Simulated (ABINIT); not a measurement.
Two runs on LaWN3 (R3m).

The structure is trigonal, space group R3m (No. 160). The conventional cell has a = 5.703 Å, b = 5.703 Å, c = 7.063 Å, α = 90.00°, β = 90.00°, γ = 120.00°. Nearest to La lie 12 N at 2.59 to 3.17 Å. Nearest to W lie 6 N at 1.89 to 2.19 Å. N has 2 W at 1.89 to 2.19 Å and 4 La at 2.59 to 3.17 Å nearest. Farther neighbours and most contacts between anions are not listed.

```xyz
5
Lattice="2.8513 1.6462 2.3542 -2.8513 1.6462 2.3542 0.0000 -3.2924 2.3542" Properties=species:S:1:pos:R:3 pbc="T T T"
La    0.0000    0.0000    0.3208
W     0.0000    0.0000    3.8902
N    -1.4513   -0.8379    3.0105
N     0.0000    1.6759    3.0105
N     1.4513   -0.8379    3.0105
```

The cell and positions are those that the Materials Project relaxed with its own functionals (PBE, PBE+U or r2SCAN), kept fixed. Spin-orbit coupling is left out unless a run names it.

The first (ABINIT, G0W0 on PBEsol, norm-conserving files, 2×2×2 mesh, 63 bands, screening to 106.1 eV, Godby-Needs plasmon pole) moved the gap on the mesh from 0.90 eV to 1.55 eV.

What gap does the second give (ABINIT, evGW0 on PBEsol, norm-conserving files, 2×2×2 mesh, 63 bands, screening to 106.1 eV, Godby-Needs plasmon pole, carried to self-consistency)?

1.60 eV, that is +0.05 eV from the first. Updating the levels in G widens the gap a little.

A denser mesh or path gives a starting gap of 0.68 eV: the GW mesh misses a band edge, so its gaps are not the fundamental one.

The 2×2×2 mesh is coarse for this cell, which bears on the long-range parts of exchange and screening.

Wall times in the study that this comes from, which may hold more runs than are used here (ABINIT, PBEsol, LaWN3, 5 atoms, cutoff 50 Ha), on shared hosts:

| run | k-mesh | bands | screening cutoff | frequencies | hardware | runs | wall time |
| --- | --- | --- | --- | --- | --- | --- | --- |
| SCF | 6×6×6 | – | – | – | 8 MPI ranks of Intel Xeon Platinum 8375C at 2.90GHz (Ice Lake) | 1 | 2.6 min |
| states at fixed density | 2×2×2 | 69 | – | – | 4 MPI ranks × 2 threads of Intel Xeon Platinum 8375C at 2.90GHz (Ice Lake) | 1 | 42 s |
| screening | 2×2×2 | 63 | 3.9 Ha | plasmon pole | 8 MPI ranks of Intel Xeon Platinum 8375C at 2.90GHz (Ice Lake) | 1 | 16 s |
| G0W0 self-energy | 2×2×2 | 63 | 3.9 Ha | plasmon pole | 8 MPI ranks of Intel Xeon Platinum 8375C at 2.90GHz (Ice Lake) | 1 | 7.2 s |
| evGW0 self-energy, one cycle | 2×2×2 | 63 | 3.9 Ha | plasmon pole | 8 MPI ranks of Intel Xeon Platinum 8375C at 2.90GHz (Ice Lake) | 5 | 20 to 23 s each |

Each time is that of one step. Some steps read the files of earlier runs, which need not all be listed here.

[Paths, hosts, dates, memory and timing lines, banners, echoed tables and standing remarks are left out of the program output.]

[Logs are printed without paths, hosts, clocks, repeated set-up lines and the standing remarks that a program may print on its own settings, such as how far it seeks lower states.]

[Runs of the session that timed out or met a known fault of the program may be left out.]

[Hosts, paths, dates, database ids (printed as entryN), source tags and the programs' standing remarks are cut or masked in the printed files.]

[G0W0 gaps are taken among the corrected bands and points alone; a level outside them can change the order at an edge.]

[Where the unnamed code stands beside ABINIT at settings called matched, ABINIT's density can come from a denser mesh and the files from another edition; pairs whose starting gaps differed by over 0.03 eV were left out, so agreement reads better than it is.]
